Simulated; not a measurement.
## Electron–phonon scattering in BaAs2Pd2 (P4/mmm)

Question: is the lattice of BaAs2Pd2 (P4/mmm) stable, and if so, what are its coupling constant and resistivity?

Main program and level: unnamed code; DFT PBEsol, scalar-relativistic, plane waves, PAW.

Experimental background.

“Superconducting and Normal State Properties of APd2As2 (A = Ca, Sr, Ba) Single Crystals” (2013, arxiv:1304.7148) reports for BaPd2As2, by low-temperature heat capacity (PdAs flux-grown single crystal): Sommerfeld coefficient γ (normal-state gamma per mol formula unit) 4.79 ± 0.02 mJ/(mol K²).

**1. The starting structure**

It takes space group P4/mmm (No. 123, tetragonal). Conventional cell: a = 4.376 Å, b = 4.376 Å, c = 5.785 Å, α = 90.00°, β = 90.00°, γ = 90.00°. Ba has 8 As at 3.48 Å and 8 Pd at 3.63 Å nearest. Nearest to As lie 4 Pd at 2.55 Å and 2 As at 2.60 to 3.19 Å and 4 Ba at 3.48 Å. Nearest to Pd lie 4 As at 2.55 Å and 4 Pd at 3.09 Å and 4 Ba at 3.63 Å. Farther neighbours are not listed.

**2. Relaxing cell and atoms**

The structure is brought to rest under this functional.

Input file input.yaml:

```yaml
crystal:
  lattice:
    - [4.37614244, 0.0, 0.0]
    - [0.0, 4.37614244, 0.0]
    - [0.0, 0.0, 5.78547594]
  atoms:
    - { symbol: Ba, position: [0.0, 0.0, 0.0] }
    - { symbol: As, position: [0.5, 0.5, 0.72470684] }
    - { symbol: As, position: [0.5, 0.5, 0.27529316] }
    - { symbol: Pd, position: [0.5, 0.0, 0.5] }
    - { symbol: Pd, position: [0.0, 0.5, 0.5] }
kpoints:
  mp_grid: { grid: [6, 6, 4] }
hamiltonian:
  xc: pbesol
scf:
  occupations: { method: gaussian, width: 0.1 }
output:
  forces: true
  stress: true
  eigenvalues: true
relax:
  adjacent_minimum: "off"
  f_tol: 0.005
  max_steps: 80
  cell: { stress_tol: 0.05 }
```

The run is started by

```
$ dft run input.yaml --threads 16 --pin off --max-ram 61440MiB --backend cuda --events-out ev --progress --plain --runs-dir out --max-vram 78GiB
```

Numbers of over 12 decimals in the logs are rounded to 6 here.

Output:

```text
Engine: dft, aarch64-unknown-linux-gnu
Pseudopotentials: kind: paw
Pseudopotential: Ba, paw, valence charge 10, recommended cutoff 420 eV (normal), Ba.paw
Pseudopotential: As, paw, valence charge 15, recommended cutoff 420 eV (normal), As.paw
Pseudopotential: Pd, paw, valence charge 18, recommended cutoff 420 eV (normal), Pd.paw
Functional definition: PBEsol
  exchange = pbesol_x
  correlation = pbesol_c
[...]
Crystal: 5 atoms, lattice volume = 110.795 Å³
Basis set: ecut = 420 eV, 2147 PW (Γ), exchange–correlation on 60×60×80 points (8 copies of the dense FFT grid, shifted against one another)
Bands: 46, of which v1, the nominal top of the filled ones, is band 38 counted from 1 (37 counted from 0)
Symmetry: 16 space group operations
Space group: P4/mmm (ITA 123), of the structure as read, at distance tolerance 4.8e-5 Å
k-points: 30 of 144
Non-local potential: Ba, projectors of the file, l = 0: 3, l = 1: 2, l = 2: 2, l = 3: 2
Non-local potential: As, projectors of the file, l = 0: 2, l = 1: 2, l = 2: 3, l = 3: 1
Non-local potential: Pd, projectors of the file, l = 0: 2, l = 1: 2, l = 2: 2, l = 3: 1
PAW form: soft (Blöchl's): semilocal exchange-correlation on the pseudo side does not see the compensation charge
PAW frozen core: Ba, regenerated for the run's functional, and the local potential with it (the file was generated under x = pbe(κ = 0.804, μ = 0.219515), c = pbe(β = 0.066725))
PAW frozen core: As, regenerated for the run's functional, and the local potential with it (the file was generated under x = pbe(κ = 0.804, μ = 0.219515), c = pbe(β = 0.066725))
PAW frozen core: Pd, regenerated for the run's functional, and the local potential with it (the file was generated under x = pbe(κ = 0.804, μ = 0.219515), c = pbe(β = 0.066725))
PAW one-centre angular grid: Ba, 194 points (default); XC on 64 Gauss nodes
PAW one-centre angular grid: As, 590 points (default); XC on 64 Gauss nodes
PAW one-centre angular grid: Pd, 590 points (default); XC on 64 Gauss nodes
Initial density: superposition of atomic densities (neutral atoms: chi_scale 0, normalization atom), corrected by the library's trained network
Initial wavefunctions: pseudopotential atomic-orbital guess
[...]
Functional: x = pbesol(κ = 0.804, μ = 0.123457), c = pbesol(β = 0.046)
SCF iter   1: F=—  HF=-29305.812972 eV  |F-HF|=—  |Δ(HF+E_count)|=         —  Δρ=6.39e-3  dr2=3.80e-2  ethr=1.77e-3  ⟨swp⟩=8.8  Hψ=6002  notcnv=0
preconditioner: auto → Kerker (q_TF=auto, 2.562 Å⁻¹)  [metal: Δε(μ)=0.009 eV  Ē_g=8.758 eV  σ=0.100 eV  W_gap=0.05  n_scr=28 (ndim 8)  ℏωp=21.7 eV  f_vac=0.004  D(μ)=3.12/eV (n_scr^D=20)]
SCF iter   2: F=—  HF=-29305.804536 eV  |F-HF|=—  |Δ(HF+E_count)|=   8.44e-3  Δρ=3.12e-3  dr2=1.27e-2  ethr=5.01e-5  ⟨swp⟩=2.6  Hψ=2666  notcnv=0
[...]
SCF iter   8: F=-29305.800740 eV  HF=-29305.800740 eV  |F-HF|=1.01e-8  |Δ(HF+E_count)|=   8.18e-8  Δρ=5.38e-6  dr2=4.99e-8  ethr=1.32e-10  ⟨swp⟩=10.4  Hψ=7903  notcnv=0
SCF 1 converged in 8 iterations: F = -29305.800740 eV  dr2 = 4.99e-8
  greatest PAW one-centre occupation: 0.999 electrons in one spin orbital (limit 2), on the As atom at site 2 (counted from 0), in its partial waves of l = 2
relax step   1: F+E_penalty+E_count = -29305.80074015 eV  Δ(F+E_penalty+E_count) = +0.000e0 eV  max|allowed force component| = 4.070e-1 eV/Å  Δτ_max = 0.0000 Å  P = -1.806 GPa  Ω = 110.795 Å³  (8 SCF iters, dr2 threshold 1.00e-7 eV, accepted)
[...]
Crystal: 5 atoms, lattice volume = 105.118 Å³
Basis set: ecut = 420 eV, 2051 PW (Γ), exchange–correlation on 60×60×80 points (8 copies of the dense FFT grid, shifted against one another)
[...]
iter 1 solved again at ethr=6.34e-4 eV; its pass at ethr=3.10e-3 eV (dr2=4.82e-1 eV) is discarded
SCF iter   1: F=—  HF=-29305.936174 eV  |F-HF|=—  |Δ(HF+E_count)|=         —  Δρ=1.34e-2  dr2=4.82e-1  ethr=6.34e-4  ⟨swp⟩=1.0  Hψ=7728  notcnv=0
preconditioner: auto → Kerker (q_TF=auto, 2.585 Å⁻¹)  [metal: Δε(μ)=0.015 eV  Ē_g=8.802 eV  σ=0.100 eV  W_gap=0.09  n_scr=28 (ndim 8)  ℏωp=22.3 eV  f_vac=0.001  D(μ)=3.88/eV (n_scr^D=28)]
[...]
SCF 2 converged in 8 iterations: F = -29305.862621 eV  dr2 = 1.49e-7
[...]
SCF 3 converged in 6 iterations: F = -29305.866490 eV  dr2 = 1.98e-7
[...]
SCF 4 converged in 6 iterations: F = -29305.867445 eV  dr2 = 5.35e-8
[...]
SCF 5 converged in 7 iterations: F = -29305.868611 eV  dr2 = 4.25e-8
[...]
SCF 6 converged in 7 iterations: F = -29305.868767 eV  dr2 = 3.13e-8
[...]
SCF 7 converged in 7 iterations: F = -29305.868834 eV  dr2 = 2.54e-9
[...]
SCF 8 converged in 7 iterations: F = -29305.867791 eV  dr2 = 8.88e-12
[...]
basis re-selected at this cell: Δ(F+E_penalty+E_count) = +1.043e-3 eV, ΔP = +0.005 GPa vs the last step (what re-selecting the basis moved, of the pressure what is left beyond the Pulay correction that the steps carried, after the strain that the cell walked since its last selection, with what the two solves' SCF thresholds leave and, on support functions, any second-order correction that the steps lacked; it is no m [...]
SCF converged after 7 iterations
Free energy (F): -29305.867791 eV
Harris-Foulkes:  -29305.867791 eV  (|F-HF|=0.00e0)
Internal energy: -29305.859765 eV  (E = F + TS)
E sigma→0 (E₀):  -29305.863778 eV
Entropy (-TS):   -0.008026 eV (-1.605 meV/atom)
Fermi energy:    13.568724 eV
--- Per-component energies (eV) ---
  E_band       = -874.993122
  E_kinetic    = 1408.467887
  E_local      = -9537.646316  (includes V_loc(G=0)·N_el)
  E_nonlocal   = -837.206464
  E_hartree    = 4525.078493
  E_xc         = -662.281036
  E_vxc        = -720.066993  (∫ρ·V_xc dr)
  E_paw        = -16099.104314  (= ΣΔE_a)
  E_vpaw       = -238.698553  (= ΣTr[D̂ρ^β])
  E_aug_tail   = 0.000422  (compensation charges beyond the density's cutoff)
  E_ewald      = -8105.857775
  E_core_change = 2.689339  (= ΣΔE_core)
  E_smearing   = -0.008026  (= −TS)
  E_closure    = -0.000000  (closes the sum)
  Σ components = -29305.867791   (vs F -29305.867791, Δ=0.00e0)
--- Forces (eV/Å), atoms counted from 1 ---
  atom   1  Ba    -0.00000000    -0.00000000     0.00000000
  atom   2  As     0.00000000     0.00000000     0.00019736
  atom   3  As     0.00000000     0.00000000    -0.00019736
  atom   4  Pd    -0.00000000     0.00000000     0.00000000
  atom   5  Pd     0.00000000    -0.00000000     0.00000000
  max |Σ_I F_I| component: 2.17e-19 eV/Å
--- Stress (GPa, compression-positive) ---
        0.005348       0.000000       0.000000
        0.000000       0.005348       0.000000
        0.000000       0.000000       0.017865
  P = ⅓ Tr σ = 0.0095 GPa (0.095 kbar)
--- Band table (eV; the first three rows and the last of 30) ---
  k-point 0: bands = [... 34 lower, 11.3542, 11.7542, 12.6736, 14.7987, 16.0712, 16.0712, 16.3285, 17.8928, ... 4 higher]
  k-point 1: bands = [... 34 lower, 11.5867, 11.7601, 12.6736, 14.4126, 15.4797, 15.5646, 15.5646, 16.7800, ... 4 higher]
  k-point 2: bands = [... 34 lower, 11.7715, 12.2809, 12.6737, 13.6254, 14.0072, 15.2514, 15.2514, 16.4831, ... 4 higher]
  k-point 29: bands = [... 34 lower, 11.5946, 11.7881, 12.4314, 13.3255, 13.3255, 14.7105, 15.5291, 18.8550, ... 4 higher]
--- Relaxed structure (7 steps of the walk, 7 accepted, 1 SCFs on fresh bases) ---
  F+E_penalty+E_count = -29305.86779050 eV   max|allowed force component| = 1.974e-4 eV/Å   (the final SCF, on the basis selected at the relaxed cell)
  cell:  # Å, volume = 104.7422 Å³
    - [4.320943, 0, 0.0]
    - [0, 4.320943, 0.0]
    - [0.0, 0.0, 5.610024]
  atoms:
    - { symbol: Ba, position: [0, 0, 0.0] }
    - { symbol: As, position: [0.5, 0.5, 0.742454] }
    - { symbol: As, position: [0.5, 0.5, 0.257546] }
    - { symbol: Pd, position: [0.5, 0, 0.500000] }
    - { symbol: Pd, position: [0, 0.5, 0.500000] }
```

The job ended after 10 s (1 × NVIDIA GB200 with 16 threads of Arm Neoverse V2, shared host; peak memory 1.1 GiB).

The steps of the relaxation:

| step | energy less that of the first step (eV) | largest force component (eV/Å) | pressure (GPa) | volume (Å³) |
| --- | --- | --- | --- | --- |
| 1 | 0.0000 | 0.4070 | -1.81 | 110.80 |
| 2 | -0.0619 | 0.1952 | 0.91 | 105.12 |
| 3 | -0.0658 | 0.0563 | 0.13 | 105.69 |
| 4 | -0.0667 | 0.0124 | -0.04 | 105.57 |
| 5 | -0.0679 | 0.0032 | -0.11 | 105.09 |
| 6 | -0.0680 | 0.0130 | 0.00 | 104.61 |
| 7 | -0.0681 | 0.0000 | 0.00 | 104.74 |
| 8 | -0.0671 | 0.0002 | 0.01 | 104.74 |

The log counts 1 steps on a newly chosen plane-wave basis, not all of them marked here; energy and pressure can jump at such steps.

Forces are held to the 16 operations that the run works with; a distortion that breaks them can't arise in this run.

| conventional cell, symmetrised | before | after | change |
| --- | --- | --- | --- |
| a (Å) | 4.376 | 4.321 | -1.3 % |
| b (Å) | 4.376 | 4.321 | -1.3 % |
| c (Å) | 5.785 | 5.610 | -3.0 % |
| volume (Å³/atom) | 22.16 | 20.95 | -5.5 % |

The atoms that moved most (Å, as changes of fractional coordinates times the final cell):

| atom | dx | dy | dz | length |
| --- | --- | --- | --- | --- |
| As2 | 0.000 | 0.000 | 0.100 | 0.100 |
| As3 | 0.000 | 0.000 | -0.100 | 0.100 |

Final coordinates:

```cif
data_structure
_symmetry_space_group_name_H-M 'P 1'
_symmetry_Int_Tables_number 1
_cell_length_a 4.3209
_cell_length_b 4.3209
_cell_length_c 5.6100
_cell_angle_alpha 90.000
_cell_angle_beta 90.000
_cell_angle_gamma 90.000
_cell_volume 104.74
loop_
_atom_site_label
_atom_site_type_symbol
_atom_site_fract_x
_atom_site_fract_y
_atom_site_fract_z
_atom_site_occupancy
Ba1 Ba 0.00000 0.00000 0.00000 1
As2 As 0.50000 0.50000 0.74245 1
As3 As 0.50000 0.50000 0.25755 1
Pd4 Pd 0.50000 0.00000 0.50000 1
Pd5 Pd 0.00000 0.50000 0.50000 1
```

This step gave:

```
pressure          : 0.009521 GPa
volume per atom   : 20.95 Å³/atom
metallic on mesh  : yes
gap on the k-mesh : 0 eV
```

The largest force is now 2.0e-4 eV/Å and the largest stress component 0.018 GPa.

**3. Relaxing tightly for phonons**

Phonons are second derivatives about the minimum, so the remaining forces must be small: the thresholds are tightened.

Input file input.yaml:

```yaml
crystal:
  lattice:
    - [4.3209425467, 0.0, 0.0]
    - [0.0, 4.3209425467, 0.0]
    - [0.0, 0.0, 5.6100238636]
  atoms:
    - { symbol: Ba, position: [0.0, 0.0, 0.0] }
    - { symbol: As, position: [0.5, 0.5, 0.7424542992] }
    - { symbol: As, position: [0.5, 0.5, 0.2575457008] }
    - { symbol: Pd, position: [0.5, 0.0, 0.5] }
    - { symbol: Pd, position: [0.0, 0.5, 0.5] }
kpoints:
  mp_grid: { grid: [6, 6, 6] }
hamiltonian:
  xc: pbesol
scf:
  occupations: { method: methfessel_paxton, width: 0.2 }
output:
  forces: true
  stress: true
  eigenvalues: true
relax:
  adjacent_minimum: "off"
  f_tol: 0.001
  max_steps: 60
  cell: { stress_tol: 0.01 }
```

Output:

```text
[the first part of the log is left out]
  E_core_change = 2.689339  (= ΣΔE_core)
  E_smearing   = 0.009776  (= −TS)
  E_closure    = -0.000000  (closes the sum)
  Σ components = -29305.876481   (vs F -29305.876481, Δ=0.00e0)
--- Forces (eV/Å), atoms counted from 1 ---
  atom   1  Ba    -0.00000000     0.00000000     0.00000000
  atom   2  As     0.00000000     0.00000000     0.00011365
  atom   3  As    -0.00000000     0.00000000    -0.00011365
  atom   4  Pd     0.00000000     0.00000000     0.00000000
[...]
0.000000       0.000000       0.001245
  P = ⅓ Tr σ = 0.0002 GPa (0.002 kbar)
--- Band table (eV; the first three rows and the last of 40) ---
[...]
--- Relaxed structure (5 steps of the walk, 5 accepted, 1 SCFs on fresh bases) ---
[...]
cell:  # Å, volume = 105.3580 Å³
    - [4.323697, 0, 0.0]
    - [0, 4.323697, 0.0]
    - [0.0, 0.0, 5.635819]
  atoms:
    - { symbol: Ba, position: [0, 0, 0.0] }
    - { symbol: As, position: [0.5, 0.5, 0.739479] }
    - { symbol: As, position: [0.5, 0.5, 0.260521] }
    - { symbol: Pd, position: [0.5, 0, 0.5] }
    - { symbol: Pd, position: [0, 0.5, 0.5] }
```

The job ended after 7.2 s (1 × NVIDIA GB200 with 16 threads; peak memory 1.1 GiB).

Step by step:

| step | energy less that of the first step (eV) | largest force component (eV/Å) | pressure (GPa) | volume (Å³) |
| --- | --- | --- | --- | --- |
| 1 | 0.0000 | 0.0957 | 0.06 | 104.74 |
| 2 | -0.0011 | 0.0186 | -0.07 | 105.22 |
| 3 | -0.0013 | 0.0024 | 0.04 | 105.20 |
| 4 | -0.0014 | 0.0023 | -0.02 | 105.39 |
| 5 | -0.0014 | 0.0001 | 0.00 | 105.36 |
| 6 | -0.0015 | 0.0001 | 0.00 | 105.36 |

The log counts 1 steps on a newly chosen plane-wave basis, not all of them marked here; energy and pressure can jump at such steps.

| conventional cell, symmetrised | before | after | change |
| --- | --- | --- | --- |
| a (Å) | 4.321 | 4.324 | +0.1 % |
| b (Å) | 4.321 | 4.324 | +0.1 % |
| c (Å) | 5.610 | 5.636 | +0.5 % |
| volume (Å³/atom) | 20.95 | 21.07 | +0.6 % |

The atoms that moved most (Å, as changes of fractional coordinates times the final cell):

| atom | dx | dy | dz | length |
| --- | --- | --- | --- | --- |
| As2 | 0.000 | 0.000 | -0.017 | 0.017 |
| As3 | 0.000 | 0.000 | 0.017 | 0.017 |

The relaxed structure:

```xyz
5
Lattice="4.3237 0.0000 0.0000 0.0000 4.3237 0.0000 0.0000 0.0000 5.6358" Properties=species:S:1:pos:R:3 pbc="T T T"
Ba    0.0000    0.0000    0.0000
As    2.1618    2.1618    4.1676
As    2.1618    2.1618    1.4682
Pd    2.1618    0.0000    2.8179
Pd    0.0000    2.1618    2.8179
```

Numbers from this step:

```
pressure        : 1.78e-4 GPa
volume per atom : 21.07 Å³/atom
```

The largest force is now 1.1e-4 eV/Å and the largest stress component 0.0012 GPa, small enough for phonons.

(Continued in part 2 of 3.)

[Logs are printed without paths, hosts, clocks, repeated set-up lines and the standing remarks that a program may print on its own settings, such as how far it seeks lower states.]

[Hosts, paths, dates, database ids (printed as entryN), source tags and the programs' standing remarks are cut or masked in the printed files.]
